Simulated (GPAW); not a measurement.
**Energy-loss spectra of AlAs at finite momentum**

Aim: the loss function of AlAs against energy and momentum transfer, as electron energy-loss or inelastic X-ray scattering sees it.

Main program and level: GPAW 26.7.0; DFT, PBE, plane-wave PAW (GPAW data sets), scalar-relativistic, RPA, finite momentum transfer.

## (1) Set-up

The structure is cubic, space group F-43m (No. 216). Conventional cell: a = 5.661 Å, b = 5.661 Å, c = 5.661 Å, α = 90.00°, β = 90.00°, γ = 90.00°. As has 4 Al at 2.45 Å nearest. Al has 4 As at 2.45 Å nearest. Farther neighbours are not listed.

Coordinates:

```cif
data_structure
_symmetry_space_group_name_H-M 'F-43m'
_symmetry_Int_Tables_number 216
_cell_length_a 5.6608
_cell_length_b 5.6608
_cell_length_c 5.6608
_cell_angle_alpha 90.000
_cell_angle_beta 90.000
_cell_angle_gamma 90.000
_cell_volume 181.40
loop_
_atom_site_label
_atom_site_type_symbol
_atom_site_symmetry_multiplicity
_atom_site_Wyckoff_symbol
_atom_site_fract_x
_atom_site_fract_y
_atom_site_fract_z
_atom_site_occupancy
As1 As 4 c 0.25000 0.25000 0.25000 1
Al1 Al 4 a 0.00000 0.00000 0.00000 1
```

## (2) Ground state

First the ground state: is it a metal or has it a gap?

This step: DFT, PBE, plane-wave PAW (GPAW data sets), scalar-relativistic, ground state (GPAW 26.7.0).

Contents of gs.py:

```python
from ase import Atoms
from ase.dft.bandgap import bandgap
from gpaw import GPAW, PW, FermiDirac

atoms = Atoms(['As', 'Al'],
              cell=[[0.000000000000, 2.830400000000, 2.830400000000],
                    [2.830400000000, 0.000000000000, 2.830400000000],
                    [2.830400000000, 2.830400000000, 0.000000000000]],
              scaled_positions=[[0.750000000000, 0.750000000000, 0.750000000000],
                                [0.000000000000, 0.000000000000, 0.000000000000]],
              pbc=[True, True, True])
atoms.calc = GPAW(mode=PW(500), xc='PBE', kpts={'size': (8, 8, 8), 'gamma': True},
                  occupations=FermiDirac(0.05), maxiter=150, txt='gs.txt')
print('energy (eV)', atoms.get_potential_energy())
print('Fermi level (eV)', atoms.calc.get_fermi_level())
print('valence electrons', atoms.calc.get_number_of_electrons())
print('gap (eV)', bandgap(atoms.calc, output=None)[0])
print('direct gap (eV)', bandgap(atoms.calc, direct=True, output=None)[0])
atoms.calc.write('gs.gpw')
```

Started as:

```sh
$ OMP_NUM_THREADS=1 python gs.py
```

Numbers of over 12 decimals in the logs are rounded to 6 here.

What it wrote:

```text
__  _  _
 | _ |_)|_||  |
 |__||  | ||/\| - 26.7.0

Versions:
  Python: 3.12.14
  ASE:    3.29.0
  Numpy:  2.5.5
  Scipy:  1.18.1
  Libxc:  7.0.0

Input parameters:
  mode=PW(ecut=500.0),
  kpts=MonkhorstPack(size=(8, 8, 8), gamma=True),
  maxiter=150,
  occupations=Occupations(name='fermi-dirac', width=0.05, fixmagmom=False),
  xc=XC(name='PBE')

Diagonalizing LCAO Hamiltonian
Converting LCAO to pw mode

[...]
|          6 |         8.602 |     0.000 |
|          7 |         8.602 |     0.000 |

Gap: 1.432 eV
Transition (v -> c):
  (s=0, k=0, n=3, [0.00, 0.00, 0.00]) -> (s=0, k=24, n=4, [0.50, 0.50, 0.00])
Direct/indirect transitions are different
Direct gap: 2.064 eV
Transition at: (s=0, k=0, n=3, [0.00, 0.00, 0.00])

--- standard output ---
energy (eV) -9.351000
Fermi level (eV) 5.033320
valence electrons 8.0
gap (eV) 1.432246
direct gap (eV) 2.063955
[key lines of the parts left out:]
Converged in 8 steps
Free energy:      -9.351000
dipole moment: (-6.365442, -6.365442, -6.365442)  # |e|*Ang
```

Run time: 7 s. Hardware: 1 thread of Arm Neoverse V1, shared host; peak memory 0.13 GiB.

Read-outs, printed or worked out from the files:

```
energy                 : -9.351 eV
Fermi energy           : 5.033 eV
gap on the k-mesh      : 1.432 eV
direct gap on the mesh : 2.064 eV
electrons              : 8
```

There is a gap, 1.43 eV on this mesh (points off the mesh can give less).

## (3) Bands for the response

The response needs many more empty bands than the density does.

This step: DFT, PBE, plane-wave PAW (GPAW data sets), scalar-relativistic, bands at fixed density (GPAW 26.7.0).

Contents of nscf.py:

```python
from ase.dft.bandgap import bandgap
from gpaw import GPAW, FermiDirac

calc = GPAW('gs.gpw').fixed_density(kpts={'size': (14, 14, 14), 'gamma': True}, nbands=49, convergence={'bands': 43},
                                    occupations=FermiDirac(0.001), txt='nscf.txt')
print('gap (eV)', bandgap(calc, output=None)[0])
print('direct gap (eV)', bandgap(calc, direct=True, output=None)[0])
print('top band over the Fermi level (eV)', min(calc.get_eigenvalues(kpt=k)[42] for k in range(len(calc.get_ibz_k_points()))) - calc.get_fermi_level())
calc.write('full.gpw', mode='all')
```

Started as:

```sh
$ OMP_NUM_THREADS=1 python nscf.py
```

What it wrote:

```text
Diagonalizing LCAO Hamiltonian
Converting LCAO to pw mode
convergence criteria:
- Maximum integral of absolute [eigenst]ate change: 4e-08 eV^2 / valence electron
maximum number of iterations: 150

SCF iterations
|iter     |      energy | eigst |  dens |
|iter:   1||             | +4.16 |       |
|iter:   2||             | +2.86 |       |
|iter:   3||             | +1.87 |       |
[...]
|iter:  12||             | -6.69 |       |
|iter:  13||             | -7.22 |       |
|iter:  14||             | -7.64c|       |
SCF steps: 14
  __  _  _
 | _ |_)|_||  |
 |__||  | ||/\| - 26.7.0

Versions:
  Python: 3.12.14
  ASE:    3.29.0
  Numpy:  2.5.5
  Scipy:  1.18.1
  Libxc:  7.0.0

Input parameters:
  mode=PW(ecut=500.0),
  convergence={'bands': 43},
  gpts=array([21, 21, 21]),
  kpts=MonkhorstPack(size=(14, 14, 14), gamma=True),
  maxiter=150,
  nbands=49,
  occupations=Occupations(name='fermi-dirac', width=0.001, fixmagmom=False),
  parallel={},
  xc=XC(name='PBE')

--- standard output ---
gap (eV) 1.432246
direct gap (eV) 2.063955
top band over the Fermi level (eV) 41.451443
```

It took 2.8 min on 1 thread; peak memory 0.25 GiB.

## (4) Loss at finite momentum

At finite momentum transfer the loss function −Im 1/ε shows plasmons and single-particle transitions.

This step: DFT, PBE, plane-wave PAW (GPAW data sets), scalar-relativistic, RPA, finite momentum transfer (GPAW 26.7.0).

Contents of eels.py:

```python
import numpy as np
from gpaw.response.df import DielectricFunction

df = DielectricFunction('full.gpw', frequencies={'type': 'nonlinear', 'domega0': 0.03, 'omega2': 8},
                        ecut=60,
                        eta=0.2,
                        nbands=43,
                        txt='df.txt')
for i, q_c in enumerate([[0.0714285714, 0.0000000000, 0.0000000000], [0.1428571429, 0.0000000000, 0.0000000000], [0.2142857143, 0.0000000000, 0.0000000000], [0.2857142857, 0.0000000000, 0.0000000000], [0.3571428571, 0.0000000000, 0.0000000000]]):
    df.get_eels_spectrum(xc='RPA', q_c=np.array(q_c), filename=f'eels_{i}.csv')
```

Started as:

```sh
$ OMP_NUM_THREADS=1 python eels.py
```

What it wrote:

```text
Using integrator: PointIntegrator
NonLinearFrequencyDescriptor(from 0.000 to 59.990 eV, 488 points)
Nonperiodic BCs:  [False False False]
Using integrator: PointIntegrator
NonLinearFrequencyDescriptor(from 0.000 to 59.990 eV, 488 points)
Nonperiodic BCs:  [False False False]

Calculating chi0 body with:
    Ground state adapter containing:
    Number of spins: 1
    Number of kpoints: 2744
    Number of irreducible kpoints: 104
    Number of completely occupied states: 4
    Number of partially occupied states: 4

    Linear response parametrization:
    q_c: [0.0714285714, 0.0, 0.0]
    Number of frequency points: 488
    Planewave cutoff: 60.0
    Number of bands: 43
    Number of planewaves: 58
    Broadening (eta): 0.2

Integrating chi0 body.

Symmetries of q_c:
    Direct symmetries (Uq -> q): 6
    Indirect symmetries (TUq -> q): 0
In total 6 allowed symmetries.

560 groups of equivalent kpoints. 79.591837% reduction.

Integral kind: spectral function
```

Elapsed: 2.4 min, on 1 thread; peak memory 0.28 GiB.

Numbers from this step:

| Quantity | Value |
| --- | --- |
| centre of weight of the strongest loss peak in the window | 15.92 eV |

The momentum lies along (-0.58, 0.58, 0.58). The loss function −Im 1/ε(q,E) by energy loss; read off at these points:

| energy loss (eV) | q = 0.14 Å⁻¹ | q = 0.27 Å⁻¹ | q = 0.41 Å⁻¹ | q = 0.55 Å⁻¹ | q = 0.69 Å⁻¹ |
| --- | --- | --- | --- | --- | --- |
| 0.0 | 0 | 0 | 0 | 0 | 0 |
| 2.0 | 0.00523 | 0.00452 | 0.00407 | 0.00371 | 0.00338 |
| 4.0 | 0.0403 | 0.0403 | 0.0354 | 0.0237 | 0.0191 |
| 6.0 | 0.0956 | 0.0971 | 0.0891 | 0.0764 | 0.0646 |
| 8.0 | 0.193 | 0.197 | 0.186 | 0.155 | 0.142 |
| 10.0 | 0.312 | 0.313 | 0.311 | 0.241 | 0.232 |
| 12.0 | 0.581 | 0.569 | 0.577 | 0.543 | 0.500 |
| 14.0 | 1.94 | 1.72 | 1.44 | 1.18 | 1.00 |
| 16.0 | 3.01 | 2.92 | 2.63 | 2.16 | 1.65 |
| 16.3 | 3.09 | 2.97 | 2.70 | 2.29 | 1.72 |
| 16.4 | 3.08 | 2.99 | 2.69 | 2.30 | 1.77 |
| 17.0 | 2.63 | 2.67 | 2.79 | 2.52 | 1.98 |
| 17.1 | 2.57 | 2.63 | 2.77 | 2.54 | 2.05 |
| 18.0 | 1.68 | 1.89 | 2.08 | 2.22 | 2.16 |
| 20.0 | 0.931 | 1.04 | 1.19 | 1.42 | 1.71 |
| 22.0 | 0.488 | 0.562 | 0.650 | 0.768 | 0.993 |
| 24.0 | 0.350 | 0.393 | 0.438 | 0.478 | 0.531 |
| 26.0 | 0.316 | 0.313 | 0.307 | 0.312 | 0.330 |
| 28.0 | 0.211 | 0.196 | 0.175 | 0.170 | 0.180 |
| 30.0 | 0.117 | 0.114 | 0.112 | 0.114 | 0.116 |
| 32.0 | 0.0649 | 0.0681 | 0.0683 | 0.0751 | 0.0839 |
| 34.0 | 0.0574 | 0.0602 | 0.0647 | 0.0675 | 0.0695 |
| 36.0 | 0.0414 | 0.0447 | 0.0493 | 0.0509 | 0.0545 |

The loss function −Im 1/ε(q,E) (q = 0.14 Å⁻¹) has its highest peak at 16.3 eV.

## (5) Loss with ALDA

ALDA on top of RPA lets exchange and correlation respond too.

This step: DFT, PBE, plane-wave PAW (GPAW data sets), scalar-relativistic, linear-response TDDFT with the ALDA kernel, finite momentum transfer (GPAW 26.7.0).

Edit eels.py of step 4 so:

```diff
@@ -9,2 +9,2 @@
 for i, q_c in enumerate([[0.0714285714, 0.0000000000, 0.0000000000], [0.1428571429, 0.0000000000, 0.0000000000], [0.2142857143, 0.0000000000, 0.0000000000], [0.2857142857, 0.0000000000, 0.0000000000], [0.3571428571, 0.0000000000, 0.0000000000]]):
-    df.get_eels_spectrum(xc='RPA', q_c=np.array(q_c), filename=f'eels_{i}.csv')
+    df.get_eels_spectrum(xc='ALDA', q_c=np.array(q_c), filename=f'eels_{i}.csv')
```

Started as:

```sh
$ OMP_NUM_THREADS=1 python eels.py
```

What it wrote:

```text
Using integrator: PointIntegrator
NonLinearFrequencyDescriptor(from 0.000 to 59.990 eV, 488 points)
Nonperiodic BCs:  [False False False]
Using integrator: PointIntegrator
NonLinearFrequencyDescriptor(from 0.000 to 59.990 eV, 488 points)
Nonperiodic BCs:  [False False False]

Calculating chi0 body with:
    Ground state adapter containing:
    Number of spins: 1
    Number of kpoints: 2744
    Number of irreducible kpoints: 104
    Number of completely occupied states: 4
    Number of partially occupied states: 4

    Linear response parametrization:
    q_c: [0.0714285714, 0.0, 0.0]
    Number of frequency points: 488
    Planewave cutoff: 60.0
    Number of bands: 43
    Number of planewaves: 58
    Broadening (eta): 0.2

Integrating chi0 body.

Symmetries of q_c:
    Direct symmetries (Uq -> q): 6
    Indirect symmetries (TUq -> q): 0
In total 6 allowed symmetries.

560 groups of equivalent kpoints. 79.591837% reduction.

Integral kind: spectral function
```

Wall time 2.5 min (1 thread); peak memory 0.55 GiB.

Read-outs, printed or worked out from the files:

- centre of weight of the strongest loss peak in the window: 16.04 eV

The momentum lies along (-0.58, 0.58, 0.58). Loss function −Im 1/ε(q,E) against energy loss; read off at these points:

| energy loss (eV) | q = 0.14 Å⁻¹ | q = 0.27 Å⁻¹ | q = 0.41 Å⁻¹ | q = 0.55 Å⁻¹ | q = 0.69 Å⁻¹ |
| --- | --- | --- | --- | --- | --- |
| 0.00 | 0 | 0 | 0 | 0 | 0 |
| 2.50 | 0.00907 | 0.00653 | 0.00596 | 0.00600 | 0.00612 |
| 5.00 | 0.0800 | 0.0709 | 0.0582 | 0.0505 | 0.0465 |
| 7.50 | 0.160 | 0.149 | 0.152 | 0.143 | 0.138 |
| 10.00 | 0.287 | 0.295 | 0.301 | 0.247 | 0.251 |
| 12.50 | 0.720 | 0.727 | 0.684 | 0.724 | 0.692 |
| 15.00 | 3.01 | 2.75 | 2.34 | 1.71 | 1.27 |
| 16.34 | 3.49 | 3.32 | 2.93 | 2.47 | 1.90 |
| 16.44 | 3.48 | 3.34 | 2.93 | 2.50 | 1.96 |
| 16.85 | 3.11 | 3.07 | 3.08 | 2.73 | 2.13 |
| 17.07 | 2.90 | 2.95 | 3.05 | 2.77 | 2.28 |
| 17.50 | 2.43 | 2.53 | 2.57 | 2.63 | 2.49 |
| 20.00 | 0.947 | 1.04 | 1.19 | 1.42 | 1.70 |
| 22.50 | 0.424 | 0.465 | 0.538 | 0.636 | 0.749 |
| 25.00 | 0.332 | 0.326 | 0.321 | 0.322 | 0.359 |
| 27.50 | 0.185 | 0.168 | 0.160 | 0.160 | 0.171 |
| 30.00 | 0.0835 | 0.0854 | 0.0919 | 0.0998 | 0.105 |
| 32.50 | 0.0520 | 0.0532 | 0.0572 | 0.0606 | 0.0669 |
| 35.00 | 0.0394 | 0.0420 | 0.0435 | 0.0461 | 0.0503 |

The centre of weight of the strongest loss peak goes from 15.9 to 16.0 eV, at about the same cost with the bands' step included (this step alone took 2.5 min, against 2.4 min).

## (6) Results

```yaml
centre_of_weight_of_the_strongest_loss_peak_in_the_window: 15.9 eV
centre_of_weight_of_the_strongest_loss_peak_in_the_window: 16.0 eV
```

What this shows: The centre of weight of the loss peak changes by under 1 % in “loss with ALDA”. At q = 0.14 Å⁻¹ the loss function has distinct maxima near 16.3 eV. Loss at finite momentum: the centre of weight of the main loss peak, taken over the points above half height, moves from 15.9 eV at q = 0.14 Å⁻¹ to 18.1 eV at 0.69 Å⁻¹. Loss with ALDA: the centre of weight of the main loss peak, taken over the points above half height, moves from 16.0 eV at q = 0.14 Å⁻¹ to 17.9 eV at 0.69 Å⁻¹. Heights and fine structure depend on the k-mesh and the broadening typed. The window ends at 36 eV, and stronger loss can lie above it. Excitons are missing, and the PBE gap sets the onset of loss too low as a rule.

[Machine, clock and banner lines and Python warnings are left out of the logs.]

[Logs are printed without paths, hosts, clocks, repeated set-up lines and the standing remarks that a program may print on its own settings, such as how far it seeks lower states.]

[Hosts, paths, dates, database ids (printed as entryN), source tags and the programs' standing remarks are cut or masked in the printed files.]
